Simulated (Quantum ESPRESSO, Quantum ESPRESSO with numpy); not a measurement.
**What limits the mobility in Na2S**

Wanted: Fröhlich constants, polaron energies and a first estimate of mobilities in Na2S.

Calculated with Quantum ESPRESSO 7.5; DFT PBEsol, scalar-relativistic, plane waves, PseudoDojo norm-conserving pseudopotentials.

The database entry behind the starting cell differs from later determinations by our own check (about 0.15 % long), so it need not match the best structure at ambient conditions.

**1. The structure**

It takes space group Fm-3m (No. 225, cubic). The conventional cell has a = 6.547 Å, b = 6.547 Å, c = 6.547 Å, α = 90.00°, β = 90.00°, γ = 90.00°. Na has 4 S at 2.83 Å nearest. Nearest to S lie 8 Na at 2.83 Å. Farther neighbours and most contacts between anions are not listed.

**2. Ground state**

The self-consistent density of the unstrained cell, on which its band runs build.

Input file scf.in:

```
&control
   calculation = 'scf'
   prefix = 'x'
   outdir = './tmp'
   pseudo_dir = './pseudo'
   tprnfor = .true.
   tstress = .true.
/
&system
   ibrav = 0
   nat = 3
   ntyp = 2
   ecutwfc = 88.0
   occupations = 'fixed'
   nbnd = 14
/
&electrons
   conv_thr = 1.0d-12
   mixing_beta = 0.7
   electron_maxstep = 100
/
ATOMIC_SPECIES
 Na     22.9898  Na.upf
 S      32.0600  S.upf
CELL_PARAMETERS angstrom
     0.000000000    3.273500000    3.273500000
     3.273500000    0.000000000    3.273500000
     3.273500000    3.273500000    0.000000000
ATOMIC_POSITIONS crystal
 Na     0.250000000   0.250000000   0.250000000
 Na     0.750000000   0.750000000   0.750000000
 S      0.000000000   0.000000000   0.000000000
K_POINTS automatic
 8 8 8 0 0 0
```

The run is started by

```console
$ OMP_NUM_THREADS=1 mpirun -n 4 pw.x -nk 4 -in scf.in > scf.out
```

What it wrote:

```text
Program PWSCF v.7.5

     This program is part of the open-source Quantum ESPRESSO suite
     for quantum simulation of materials; please cite
         "P. Giannozzi et al., J. Phys.:Condens. Matter 21 395502 (2009);
         "P. Giannozzi et al., J. Phys.:Condens. Matter 29 465901 (2017);
         "P. Giannozzi et al., J. Chem. Phys. 152 154105 (2020);
     in publications or presentations arising from this work. More details at

     Message from routine setup:
[...]
Total force =     0.000000     Total SCF correction =     0.000000

     Computing stress (Cartesian axis) and pressure

          total   stress  (Ry/bohr**3)                   (kbar)     P=       -5.66
[...]
0.00000000  -0.00003845   0.00000000            0.00       -5.66        0.00
   0.00000000   0.00000000  -0.00003845            0.00        0.00       -5.66

     Writing all to output data dir ./tmp/x.save/ :
     XML data file, charge density, pseudopotentials, collected wavefunctions

   JOB DONE.
[key lines of the parts left out:]
!    total energy              =    -204.79795246 Ry
convergence has been achieved in  12 iterations
```

Run time: 20 s. Hardware: 4 MPI ranks of Intel Xeon Platinum 8559C (Emerald Rapids), shared host; peak memory 0.11 GiB.

This step gave:

| Property | Result |
| --- | --- |
| free energy | -2786.4181 eV |
| energy per atom | -928.8060 eV |
| volume per atom | 23.39 Å³ |
| pressure | -0.5660 GPa |
| gap on the ground-state mesh | 2.358 eV |

At this level the gap is 2.36 eV on the k-mesh of the self-consistent run, which can miss the band edges.

**3. Curvature at the band edges**

Central differences along 13 directions give the curvature at each extremum. Two step lengths are used, which the caption names.

Input file bands.in:

```
&control
  verbosity = 'high'
   calculation = 'bands'
   prefix = 'x'
   outdir = './tmp'
   pseudo_dir = './pseudo'
/
&system
  nbnd = 21
   ibrav = 0
   nat = 3
   ntyp = 2
   ecutwfc = 88.0
   occupations = 'fixed'
/
&electrons
  diago_full_acc = .true.
  diago_thr_init = 1.0d-9
   conv_thr = 1.0d-12
   mixing_beta = 0.7
   electron_maxstep = 100
/
ATOMIC_SPECIES
 Na     22.9898  Na.upf
 S      32.0600  S.upf
CELL_PARAMETERS angstrom
     0.000000000    3.273500000    3.273500000
     3.273500000    0.000000000    3.273500000
     3.273500000    3.273500000    0.000000000
ATOMIC_POSITIONS crystal
 Na     0.250000000   0.250000000   0.250000000
 Na     0.750000000   0.750000000   0.750000000
 S      0.000000000   0.000000000   0.000000000
K_POINTS crystal
 106
   0.000000000  0.000000000  0.000000000 1
   0.000000000  0.004167950  0.004167950 1
   0.004167950  0.000000000  0.004167950 1
   0.004167950  0.004167950  0.000000000 1
   0.002947185  0.002947185  0.005894371 1
  -0.002947185  0.002947185  0.000000000 1
   0.002947185  0.005894371  0.002947185 1
  -0.002947185  0.000000000  0.002947185 1
      [... 98 more points cut here ...]
```

The run is started by

```console
$ OMP_NUM_THREADS=1 mpirun -n 4 pw.x -nk 4 -in bands.in > bands.out
```

What it wrote:

```text
[banner, memory and clock lines left out]
Program PWSCF v.7.5

     Atomic positions and unit cell read from directory:
     ./tmp/x.save/

     Message from routine setup:
     using ibrav=0 with symmetry is DISCOURAGED, use correct ibrav instead

     G-vector sticks info

     bravais-lattice index     =            0
     lattice parameter (alat)  =       8.7484  a.u.
     unit-cell volume          =     473.4386 (a.u.)^3
     number of atoms/cell      =            3
     number of atomic types    =            2
     number of electrons       =        24.00
[...]
11.1520  11.1545  12.9703  12.9703  12.9714

          k =-0.0000 0.0059 0.0000 (  6615 PWs)   bands (ev):

[...]
11.1520  11.1545  12.9703  12.9703  12.9714

          k =-0.0000-0.0000 0.0059 (  6615 PWs)   bands (ev):

[...]
11.1520  11.1545  12.9703  12.9703  12.9714

     [... levels at further points cut ...]
          k = 0.0128-0.0128-0.0128 (  6615 PWs)   bands (ev):

   -48.1226 -48.1106 -20.2493 -20.2492 -20.2492 -20.1953 -20.1952 -20.1952
    -8.2396   1.8723   1.8819   1.8819   4.2525   9.5094   9.5172   9.5172
    11.1403  11.1403  12.9570  12.9926  12.9926

     XML data file, pseudopotentials, collected wavefunctions
```

Wall time 23 s (4 MPI ranks); peak memory 0.08 GiB; 91 s of CPU time.

Numbers from this step:

* gap: 2.358 eV
* least direct gap at the extrema: 2.358 eV

Principal masses from central differences at 0.008 and 0.03 1/Å; none where several bands meet, where no mass tensor could be fitted or where the gap at the point is too small for a parabola; 0.04 and 0.08 1/Å away from Γ, extrapolated to zero step, since the plane-wave count jumps with k. Band extrema:

```
      band  point  k1  k2  k3  valleys in the zone  degeneracy  E - E_VBM (eV)  direct gap there (eV)  m1 (m_e)  m2 (m_e)  m3 (m_e)  DOS mass of one valley (m_e)  conductivity mass (m_e)  non-parabolicity (1/eV)
conduction      Γ   0   0   0                    1           1           2.358                  2.358     0.278     0.278     0.278                         0.278                    0.278                        -
   valence      Γ   0   0   0                    1           3               0                  2.358         -         -         -                             -                        -                        -
```

The refined gap is 2.358 eV, within a few meV of the value on the ground-state mesh. The valence top is threefold here, which spin–orbit coupling would split.

**4. Deformation potentials**

Levels of different cells share no zero. Differences between bands need none; single edges are taken against the potential at the nuclei and a deep semicore band.

This step: DFT PBEsol, scalar-relativistic, plane waves, PseudoDojo norm-conserving pseudopotentials (Quantum ESPRESSO with numpy post-processing).

This step gave:

```yaml
bulk_modulus: 27.1 GPa
conduction_volume_potential: -0.925 eV, from the deepest semicore band
valence_volume_potential: 2.212 eV, from the deepest semicore band
c11: 52.8 GPa
c12: 14.1 GPa
c44: 16.8 GPa
shear_deformation_potential_b: -0.598 eV (Bir-Pikus, valence band at Γ)
shear_deformation_potential_d: -1.467 eV (Bir-Pikus, valence band at Γ)
effective_acoustic_potentials: 0.92, 3 eV, electrons and holes, as the scattering model takes them: the volume part, with a shear part where a uniaxial potential or b and d were obtained; below cubic symmetry the r.m.s. over the strain directions that were run, each counted once
volume_deformation_potential_of_the_gap: -3.137 eV, dE_gap/dlnV
pressure_coefficient_of_the_gap: 115.8 meV/GPa
```

Central differences at +-0.01; hydro per unit volume strain; trig: xy = yz = xz; mean over a degenerate set; potential at the nuclei: smooth potential under a Gaussian of 0.2 Å, mean over atoms; neither reference gives absolute potentials. Deformation, by row:

```
strain        band  point  kx (Å⁻¹)  ky (Å⁻¹)  kz (Å⁻¹)  dE/d(strain), from the electrostatic potential at the nuclei (eV)  the same from the deepest semicore band (eV)  lowest branch less the mean (eV)  highest branch less the mean (eV)
 hydro  conduction      Γ         0         0         0                                                             -1.286                                        -0.925                                 -                                  -
 hydro     valence      Γ         0         0         0                                                              1.851                                         2.212                                 0                                  0
    zz  conduction      Γ         0         0         0                                                             -1.285                                        -0.923                                 -                                  -
    zz     valence      Γ         0         0         0                                                               1.85                                         2.212                            -1.196                              0.598
  trig  conduction      Γ         0         0         0                                                             -0.025                                         -0.03                                 -                                  -
  trig     valence      Γ         0         0         0                                                             -0.024                                        -0.029                            -5.083                              2.541
```

One per cent more volume, by uniform scaling, moves the gap of 2.36 eV by -31 meV.

**5. Zone-centre phonons and dielectric response**

The response to fields and displacements at Γ gives ε∞, the Born charges and the optical modes.

This step: DFT PBEsol, scalar-relativistic, plane waves, PseudoDojo norm-conserving pseudopotentials (Quantum ESPRESSO 7.5).

Input file ph.in:

```
phonons
&inputph
   prefix = 'x'
   outdir = './tmp'
   fildyn = 'g.dyn'
   tr2_ph = 1.0d-16
   epsil = .true.
/
0.000000000 0.000000000 0.000000000
```

scf.in is that of step 2.

The run is started by

```console
$ OMP_NUM_THREADS=1 mpirun -n 4 ph.x -nk 4 -in ph.in > ph.out
```

What it wrote:

```text
[banner, memory and clock lines left out]
Program PHONON v.7.5

     ./tmp/x.save/

     IMPORTANT: XC functional enforced from input :
     Exchange-correlation= PBESOL
                           (   1   4  10   8   0   0   0)
     Any further DFT definition will be discarded
     Please, verify this is what you really want

     G-vector sticks info

     Reading collected, re-writing distributed wavefunctions in ./tmp/

     Number and degeneracy of irreps per q-point
       N         xq(1)         xq(2)         xq(3)   N irreps
[...]
freq (    1) =      -1.061799 [THz] =     -35.417808 [cm-1]
     freq (    2) =      -1.061799 [THz] =     -35.417808 [cm-1]
     freq (    3) =      -1.061799 [THz] =     -35.417808 [cm-1]
[...]
freq (    8) =       5.831889 [THz] =     194.530885 [cm-1]
     freq (    9) =       5.831889 [THz] =     194.530885 [cm-1]
 **************************************************************************

     Mode symmetry, O_h (m-3m)  point group:

     freq (   1-   3) =        -35.4  [cm-1]   --> T_1u G_15  G_4- I
     freq (   4-   6) =        178.0  [cm-1]   --> T_2g G_25' G_5+ R
     freq (   7-   9) =        194.5  [cm-1]   --> T_1u G_15  G_4- I
```

Wall time 6 min (4 MPI ranks); peak memory 0.26 GiB.

ε∞:

```
3.57 0.00 0.00
0.00 3.57 0.00
0.00 0.00 3.57
```

Born charge (rows field, columns displacement), before the sum rule (e), principal values of the symmetric part by kind of site:

```
atom  atoms with these values    low  middle   high   mean
 Na1                        2   0.97    0.97   0.97   0.97
  S3                        1  -1.93   -1.93  -1.93  -1.93
```

In full for S3:

```
-1.93  0.00  0.00
 0.00 -1.93  0.00
 0.00  0.00 -1.93
```

Normalised displacements of the dynamical-matrix file; no sum rule. The modes at Γ (shares of kinetic energy by element, %) (negative means imaginary):

```
mode  frequency (cm⁻¹)           symmetry  Na %  S %
   1             -35.4   T_1u G_15 G_4- I    61   39
   2             -35.4   T_1u G_15 G_4- I    61   39
   3             -35.4   T_1u G_15 G_4- I    61   39
   4             178.0  T_2g G_25' G_5+ R   100    0
   5             178.0  T_2g G_25' G_5+ R   100    0
   6             178.0  T_2g G_25' G_5+ R   100    0
   7             194.5   T_1u G_15 G_4- I    39   61
   8             194.5   T_1u G_15 G_4- I    39   61
   9             194.5   T_1u G_15 G_4- I    39   61
```

Displacements in mode 2 (-35.4 cm⁻¹), the largest set to 1:
```
Na1 -1.00  0.21  0.76
Na2 -1.00  0.21  0.76
S3  -0.95  0.20  0.72
```

Displacements in mode 7 (194.5 cm⁻¹), the largest set to 1:
```
Na1  0.10 -0.14 -0.66
Na2  0.10 -0.14 -0.66
S3  -0.16  0.21  1.00
```

The three lowest modes stand at up to 35 cm⁻¹ in size, where pure translations would give zero.

**6. dynmat.x**

The dynamical matrix is diagonalised with the sum rule, and the modes' dipoles give the ionic part of the static constant.

Input file dynmat.in:

```
&input
   fildyn = 'g.dyn'
   asr = 'simple'
   fileig = 'dynmat.eig'
   lperm = .true.
/
```

The run is started by

```console
$ dynmat.x -in dynmat.in > dynmat.out
```

What it wrote:

```text
[banner, memory and clock lines left out]
Program DYNMAT v.7.5

     Reading Dynamical Matrix from file g.dyn
     ...Force constants read
     ...epsilon and Z* read
     A direction for q was not specified:TO-LO splitting will be absent

     Polarizability (A^3 units)
     multiply by 0.538344 for Clausius-Mossotti correction
        14.362717   -0.000000    0.000000
        -0.000000   14.362717    0.000000
         0.000000   -0.000000   14.362717

     IR activities are in (D/A)^2/amu units

# mode   [cm-1]    [THz]      IR
    1     -0.00   -0.0000    0.0000
[...]
... with zone-center polar mode contributions
[...]
-0.000000    7.152948   -0.000000
         0.000000   -0.000000    7.152948

00    -0.496484   0.000000   )
 (  0.000000   0.000000     0.000000   0.000000    -0.496484   0.000000   )
 (  0.000000   0.000000     0.000000   0.000000     0.712044   0.000000   )
     freq (    9) =       5.896886 [THz] =     196.698939 [cm-1]
 ( -0.283231   0.000000    -0.407771   0.000000     0.000000   0.000000   )
 ( -0.283231   0.000000    -0.407771   0.000000    -0.000000   0.000000   )
 (  0.406202   0.000000     0.584814   0.000000     0.000000   0.000000   )
 **************************************************************************
```

Run time: 0.57 s. Hardware: 1 thread; peak memory 0.26 GiB.

Unit eigenvectors of the mass-weighted matrix after the sum rule; no LO-TO term. The modes at Γ (shares of kinetic energy by element, %):

```
mode  frequency (cm⁻¹)           symmetry  Na %  S %
   1               0.0   T_1u G_15 G_4- I    59   41
   2               0.0   T_1u G_15 G_4- I    59   41
   3               0.0   T_1u G_15 G_4- I    59   41
   4             183.7  T_2g G_25' G_5+ R   100    0
   5             183.7  T_2g G_25' G_5+ R   100    0
   6             183.7  T_2g G_25' G_5+ R   100    0
   7             196.7   T_1u G_15 G_4- I    41   59
   8             196.7   T_1u G_15 G_4- I    41   59
   9             196.7   T_1u G_15 G_4- I    41   59
```

Displacements in mode 4 (183.7 cm⁻¹), the largest set to 1:
```
Na1  1.00  0.20  0.02
Na2 -1.00 -0.20 -0.02
S3   0.00  0.00  0.00
```

Displacements in mode 8 (196.7 cm⁻¹), the largest set to 1:
```
Na1  0.00  0.00 -0.70
Na2  0.00  0.00 -0.70
S3   0.00  0.00  1.00
```

Each mode apart, no LO-TO term. Lines of the infrared spectrum (strongest = 100):

```
position (cm⁻¹)  lines merged              label  IR intensity, relative
            184             3  T_2g G_25' G_5+ R                     0.0
            197             3   T_1u G_15 G_4- I                     100
```

ε₀ (ions relaxed, fixed cell):

```
7.15 0.00 0.00
0.00 7.15 0.00
0.00 0.00 7.15
```

The highest mode in this list at Γ, 196.7 cm⁻¹, has its largest share on S (59 % of the kinetic energy). The strongest infrared line lies at 197 cm⁻¹ (T_1u G_15 G_4- I).

**7. Zone-centre modes with the field of longitudinal waves**

Input file dynmat.in:

```
&input
   fildyn = 'g.dyn'
   asr = 'simple'
   fileig = 'dynmat.eig'
   q(1) = 1.0
   q(2) = 0.0
   q(3) = 0.0
/
```

The run is started by

```console
$ dynmat.x -in dynmat.in > dynmat.out
```

What it wrote:

```text
[banner, memory and clock lines left out]
Program DYNMAT v.7.5

     Reading Dynamical Matrix from file g.dyn
     ...Force constants read
     ...epsilon and Z* read

     Polarizability (A^3 units)
     multiply by 0.538344 for Clausius-Mossotti correction
        14.362717   -0.000000    0.000000
        -0.000000   14.362717    0.000000
         0.000000   -0.000000   14.362717

     IR activities are in (D/A)^2/amu units

# mode   [cm-1]    [THz]      IR
    1     -0.00   -0.0000    0.0000
    2      0.00    0.0000    0.0000
    3      0.00    0.0000    0.0000
[...]
freq (    7) =       5.896886 [THz] =     196.698939 [cm-1]
 (  0.000000   0.000000     0.000000   0.000000    -0.496484   0.000000   )
 (  0.000000   0.000000     0.000000   0.000000    -0.496484   0.000000   )
 (  0.000000   0.000000     0.000000   0.000000     0.712044   0.000000   )
     freq (    8) =       5.896886 [THz] =     196.698939 [cm-1]
[...]
freq (    9) =       8.343926 [THz] =     278.323423 [cm-1]
[...]
(  0.496484   0.000000     0.000000   0.000000    -0.000000   0.000000   )
 ( -0.712044   0.000000    -0.000000   0.000000     0.000000   0.000000   )
 **************************************************************************
```

It took 0.58 s on 1 thread; peak memory 0.26 GiB.

(Continued in part 2 of 2.)

[Launcher and loader lines and one remark on files are left out of these logs.]

[Logs are printed without paths, hosts, clocks, repeated set-up lines and the standing remarks that a program may print on its own settings, such as how far it seeks lower states.]

[Hosts, paths, dates, database ids (printed as entryN), source tags and the programs' standing remarks are cut or masked in the printed files.]
